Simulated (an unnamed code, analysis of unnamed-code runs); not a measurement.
# Formation energy and levels of the vacancy V_O (site 2) in Li2Si2O5 (Ccc2)

Aim: at which Fermi levels does V_O (site 2) in Li2Si2O5 (Ccc2) change its charge? The model is a cell of 144 host atoms with 1 O taken out.

Program: the unnamed code. Level of theory: place-levels on PBEsol runs: charge-transition levels and formation energies with image-charge correction and potential alignment at the atomic sites. Results are calculated unless marked as measured.

## Step 1: Set-up

The cell holds 143 atoms: 32 Li, 32 Si and 79 O. Cell: a = 11.652 Å, b = 14.671 Å, c = 9.579 Å, α = 90.0°, β = 90.0°, γ = 90.0°. It derives from Li2Si2O5 (space group Ccc2). Nearest the centre at fractional (0.453, 0.363, 0.465): Si16 at 1.66 Å, Si118 at 1.66 Å, Li39 at 2.04 Å, O102 at 2.64 Å, O138 at 2.64 Å, O132 at 2.65 Å, O24 at 2.67 Å, O22 at 2.67 Å.

The host's dielectric constants go in as inputs: (2.52, 2.54, 2.57) for the electrons alone, (5.05, 4.97, 5.61) with the ions, from a response run on this crystal (DFPT, PBEsol) at that run's own cell.

The cell's shortest repeat is 9.6 Å.

## Step 2: The runs of each charge state

A transition level is the Fermi level at which two charge states cost the same, so each charge needs its own total energy, at its own relaxed structure.

Each atom starts 0.08 Å or so off its site in a random direction. Forces are taken at the zone centre alone. The cell holds 1 electron fewer than the neutral one, with a uniform background that keeps it neutral on the whole. The electron count is odd, so at least one spin is unpaired; this run locks the moment at 1 μB.

The sampling was tested on the host first: at the k-points planned (1x1x1 Gamma-centred) its energy lies 0.001 eV an atom from the dense-mesh value, under the bound of 0.02 eV set for this test; that bounds the host's error, not the defect's.

One state's input; the others differ in charge, spin, start and seed, and in occupations where the table says so.

qp1_M1.relax_smeared/input.yaml

```yaml
crystal:
  lattice:
    - [-5.82605845, 0.0, 0.0]
    - [0.0, 14.67097031, 0.0]
    - [0.0, 0.0, -4.78970753]
  atoms:
    - { symbol: Li, position: [0.1520884, 0.05748751, 0.5963174] }
    - { symbol: Li, position: [0.6520884, 0.55748751, 0.5963174] }
    - { symbol: Li, position: [0.1520884, 0.94251249, 0.0963174] }
    - { symbol: Li, position: [0.6520884, 0.44251249, 0.0963174] }
    - { symbol: Li, position: [0.3479116, 0.55748751, 0.0963174] }
    - { symbol: Li, position: [0.8479116, 0.05748751, 0.0963174] }
    - { symbol: Li, position: [0.3479116, 0.44251249, 0.5963174] }
    - { symbol: Li, position: [0.8479116, 0.94251249, 0.5963174] }
    - { symbol: Si, position: [0.34408784, 0.14774883, 0.09358496] }
    - { symbol: Si, position: [0.84408784, 0.64774883, 0.09358496] }
    - { symbol: Si, position: [0.15591216, 0.35225117, 0.09358496] }
    - { symbol: Si, position: [0.65591216, 0.85225117, 0.09358496] }
    - { symbol: Si, position: [0.15591216, 0.64774883, 0.59358496] }
    - { symbol: Si, position: [0.65591216, 0.14774883, 0.59358496] }
    - { symbol: Si, position: [0.34408784, 0.85225117, 0.59358496] }
    - { symbol: Si, position: [0.84408784, 0.35225117, 0.59358496] }
    - { symbol: O, position: [0.33174718, 0.57100984, 0.49888785] }
    - { symbol: O, position: [0.83174718, 0.07100984, 0.49888785] }
    - { symbol: O, position: [0.33174718, 0.42899016, 0.99888785] }
    - { symbol: O, position: [0.83174718, 0.92899016, 0.99888785] }
    - { symbol: O, position: [0.25, 0.75, 0.53445223] }
    - { symbol: O, position: [0.75, 0.25, 0.53445223] }
    - { symbol: O, position: [0.16825282, 0.92899016, 0.49888785] }
    - { symbol: O, position: [0.66825282, 0.42899016, 0.49888785] }
    - { symbol: O, position: [0.25, 0.25, 0.03445223] }
    - { symbol: O, position: [0.75, 0.75, 0.03445223] }
    - { symbol: O, position: [0.40512966, 0.8628393, 0.93031634] }
    - { symbol: O, position: [0.90512966, 0.3628393, 0.93031634] }
    - { symbol: O, position: [0.40512966, 0.1371607, 0.43031634] }
    - { symbol: O, position: [0.90512966, 0.6371607, 0.43031634] }
    - { symbol: O, position: [0.09487034, 0.3628393, 0.43031634] }
    - { symbol: O, position: [0.59487034, 0.8628393, 0.43031634] }
    - { symbol: O, position: [0.09487034, 0.6371607, 0.93031634] }
    - { symbol: O, position: [0.59487034, 0.1371607, 0.93031634] }
    - { symbol: O, position: [0.16825282, 0.07100984, 0.99888785] }
    - { symbol: O, position: [0.66825282, 0.57100984, 0.99888785] }
  supercell: [2, 1, 2]
  defects: [{ vacancy: 27 }]
total_charge: 1
basis:
  ecutwfc: 420
  xc_grid: 2
hamiltonian:
  xc: pbesol
kpoints:
  mp_grid: { grid: [1, 1, 1] }
magnetization:
  spin_polarized: true
  initial_magnetization: 1
  spin_locking: { lock_magnetization: hard }
scf:
  occupations: { method: fermi_dirac, width: 0.01 }
  max_iter: 80
output:
  forces: true
  charged_corrections: { epsilon: [2.52, 2.54, 2.57], static_epsilon: [5.05, 4.97, 5.61] }
relax:
  f_tol: 0.01
  max_steps: 80
  random_displacement: { amplitude: 0.08, seed: 7 }
checkpoint:
  write: "../qp1_M1.relax_smeared.run"
  compress: false
  write_wavefunctions: true
  write_every: 100000
```

The run is started by

```console
$ dft run input.yaml --threads 4 --pin off --max-ram 7536MiB --backend cpu --events-out ev --progress --plain --runs-dir out
```

The run of this state that the levels use, under PBEsol:

qp1_M1.point/input.yaml

```yaml
crystal:
  checkpoint: "../qp1_M1.relax_smeared.run"
  host: checkpoint
total_charge: 1
basis:
  ecutwfc: 420
  xc_grid: 2
hamiltonian:
  xc: pbesol
kpoints:
  mp_grid: { grid: [1, 1, 1] }
magnetization:
  spin_polarized: true
  initial_magnetization: 1
  spin_locking: { lock_magnetization: hard }
scf:
  occupations: { method: fermi_dirac, width: 0.01 }
  max_iter: 80
output:
  forces: true
  eigenvalues: true
  charged_corrections:
    epsilon: [2.52, 2.54, 2.57]
    static_epsilon: [5.05, 4.97, 5.61]
    defect_position: [0.452565, 0.362839, 0.465158]
  eigenstates: { localisation: true }
  populations: true
  efg: {}
  band_densities: [{ bands: [v1, v1] }, { bands: [c1, c1] }]
  write_density: true
  write_potential: true
  volumetric_format: npy
checkpoint:
  read: "../qp1_M1.relax_smeared.run"
  write: "../qp1_M1.point.run"
  compress: false
  write_wavefunctions: false
  write_every: 100000
```

Relaxations under PBEsol at the zone centre alone; times on 4 threads of Intel Xeon Platinum 8488C (Sapphire Rapids), shared host:

```csv
charge,moment (μB),occupations,outcome,steps,largest displacement against the far atoms (Å),time
+1,1,fermi-dirac,converged,10,0.28,3.8 min
0,0,fermi-dirac,converged,8,0.35,93 s
```

Single points under PBEsol at the zone centre alone; times on 4 threads of Intel Xeon Platinum 8488C (Sapphire Rapids), shared host:

```csv
charge,moment (μB),occupations,outcome,time
+1,1,fermi-dirac,converged,38 s
0,0,fermi-dirac,converged,13 s
```

Distances (Å) from the ideal centre to the nearest atoms after relaxation with PBEsol:

```csv
charge,moment (μB),1.,2.,3.,4.,5.,6.
0,0,Si 1.43,Si 1.48,Li 2.15,O 2.35,O 2.37,O 2.51
+1,1,Si 1.63,Si 1.71,Li 2.23,O 2.42,O 2.49,O 2.53
```

## Step 3: Placing the levels, PBEsol

A charged cell interacts with its images and the background, and its potential has another zero than the host's. place-levels removes the first by a point-charge model, screened by the static dielectric constant since the ions have relaxed around the charge, and the second by comparing potentials at atoms far from the defect.

The host is a run of the defect-free crystal in the same cutoffs, grids and k-points, so that basis and sampling errors cancel in part in the differences. Its band edges come from a run of the primitive cell that searches the zone for them. The host is run in a cell of 36 atoms on a matching mesh. Chemical potentials are energies per atom of O (O2 molecule), run with the same functional and cutoff.

levels.point.yaml

```yaml
host:
  run: host.point.run
  levels_from: { run: edges.point.run }
states: [qp1_M1.point.run, q0.point.run]
geometry_from:
  qp1_M1.point.run: qp1_M1.relax_smeared.run
  q0.point.run: q0.relax_smeared.run
  host.point.run: host.relax.run
chemical_potentials:
  O:
    energy: -558.282649
    dataset: "<sha256 of the dataset>"
epsilon: [2.52, 2.54, 2.57]
static_epsilon: [5.05, 4.97, 5.61]
vertical:
  - { from: qp1_M1.point.run, to: qp1_M1.point_neutral.run }
```

The run is started by

```console
$ dft place-levels levels.point.yaml -- --threads 4 --pin off --max-ram 7536MiB
```

Numbers of over 12 decimals in the logs are rounded to 6 here.

The program printed:

```text
[... repeated set-up lines and file paths are left out, and long positions are rounded to six places ...]
(+1/0) 0.448 eV above the valence edge, 4.759 eV under the conduction edge
formation energy of charge +1: +5.178 eV with the Fermi level at the valence edge
formation energy of charge 0: +5.626 eV with the Fermi level at the valence edge
vertical +1 to 0: no energy, since no alignment is typed
  the change from vertical[0].from (qp1_M1.point.run) to vertical[0].to (qp1_M1.point_neutral.run): by its potential at epsilon [2.52, 2.54, 2.57] it stands at 0.494 0.349 0.431, with an rms radius of about 1.8 Å (1.1 0.6 1.2 Å across the planes of the cell's [...]
  edges by pbesol of host.levels_from (edges.point.run), its mesh sampled to repeats of 28.74 Å (the valence edge +0.005 eV and the conduction edge -0.001 eV from those of the host's own run), gap 5.207 eV; the host is sampled to repeats of 9.58 Å
  the defect's cells are sampled to repeats of 9.58 Å, like sampling
  charge +1: -70871.4319 eV with its correction of +0.224 eV, at epsilon [5.05, 4.97, 5.61], aligned at sites: -0.0881 eV, mean over 103 atomic sites at or beyond 4.79 Å from the defect at [0.4526, 0.3628, 0.4652], with -0.016599 for the charge's moments and [...]
  charge 0: +0.000 eV for its dipole among its images, +0.001 omitted
  of states[0] (qp1_M1.point.run): its only k-point is the zone centre, where a defect's energies can be off by tenths of an eV or more: see "From the zone centre to a mesh" in the quickstart; stability_check_not_made
  of states[1] (q0.point.run): its only k-point is the zone centre, where a defect's energies can be off by tenths of an eV or more: see "From the zone centre to a mesh" in the quickstart; [...]
  of vertical[0].from (qp1_M1.point.run): its only k-point is the zone centre, where a defect's energies can be off by tenths of an eV or more: see "From the zone centre to a mesh" in the quickstart; stability_check_not_made
  of vertical[0].to (qp1_M1.point_neutral.run): its only k-point is the zone centre, where a defect's energies can be off by tenths of an eV or more: see "From the zone centre to a mesh" in the quickstart
```

Elapsed: 0.3 s, on 4 threads of Intel Xeon Platinum 8488C (Sapphire Rapids), shared host.

Levels between the charges placed, in eV above the valence top:

```csv
,gap (eV),(+1/0)
PBEsol,5.21,0.45
```

Corrections by state:

```csv
charge,moment (μB),image terms and alignment (eV),band filling (eV),ε used,"over the lowest of its charge, as the program ranks them, band filling apart (eV)"
+1,1.0,0.224,-,"principal values (4.97, 5.05, 5.61)",0.000
0,0.0,0.000,-,-,0.000
```

The charged structures listed were also run neutral, and place-levels reads from each pair, by the potential or the spins, how wide the charge is by which they differ; that can be the carrier of either run.

```csv
charge,rms radius (Å),spread where it is widest against the cell (Å),wide from (Å),reading
+1,1.8,1.21,1.66,narrow
```

The neutral runs of these pairs need not share the spin of the lowest neutral state, and very wide values only mean spread over the cell.

From the program's caveats on the states, each cut to its opening words:

- charge +1 (1 μB), 0: its only k-point is the zone centre, where a defect's energies can be off by tenths of an eV or more
- charge +1 (1 μB): flagged: stability check not made
- charge 0: its displacements don't fall off away from the defect: farther atoms stand 0.013 Å off the host's places

Chemical potentials of the elements' reference phases, run alike. Formation energy by charge state (elemental references; gap 5.21 eV):

```csv
charge,at valence top (eV),at conduction bottom (eV),correction included (eV)
+1,5.18,10.39,0.22
0,5.63,5.63,0.00
```

Fermi level (eV), lowest formation energy (eV) and a bar from the least value:
```
     0.00       5.18 
     0.47       5.63 ##############################
     0.95       5.63 ##############################
     1.42       5.63 ##############################
     1.89       5.63 ##############################
     2.37       5.63 ##############################
     2.84       5.63 ##############################
     3.32       5.63 ##############################
     3.79       5.63 ##############################
     4.26       5.63 ##############################
     4.73       5.63 ##############################
     5.21       5.63 ##############################
```

## Step 4: Outcome

- gap of the host: 5.21 eV (PBEsol)
- level (plus 1/0): 0.45 eV above the valence top
- lowest of the charges placed, just above the valence top (0.02 eV): +1
- lowest of the charges placed, just below the conduction bottom (0.02 eV): 0
- lowest formation energy at mid-gap of the charges run, elemental references: 5.63 eV

What this shows: Of the charges placed (0 and +1), the lowest changes at 0.45 eV (+1/0) above the valence top, in a gap of 5.21 eV. Charges above +1 and below 0 were not placed, so these runs say nothing of levels that involve them. States placed: +1 at 1 μB; 0 at 0 μB. Other spin states or structures, where not listed, weren't placed. Keep in mind: sampling at the zone centre alone can move energies of charged and open-shell states by tenths of an eV or more in cells of this size; PBEsol makes the gap too small and tends to spread out bound carriers; where a gas molecule sets a chemical potential or the host's formation energy, its binding is uncorrected.

[Logs are printed without paths, hosts, clocks, repeated set-up lines and the standing remarks that a program may print on its own settings, such as how far it seeks lower states.]

[Hosts, paths, dates, database ids (printed as entryN), source tags and the programs' standing remarks are cut or masked in the printed files.]

[Where a table of states has a column of steps, it counts the stored structures, which are thinned; the runs took as many ionic steps or more.]

[A defect's name tells the site on which it was built; relaxed atoms can leave that site.]

[For some hosts the program warned that the k-mesh of the response run may be too coarse for force constants and the static dielectric constant; such warnings are not shown here.]
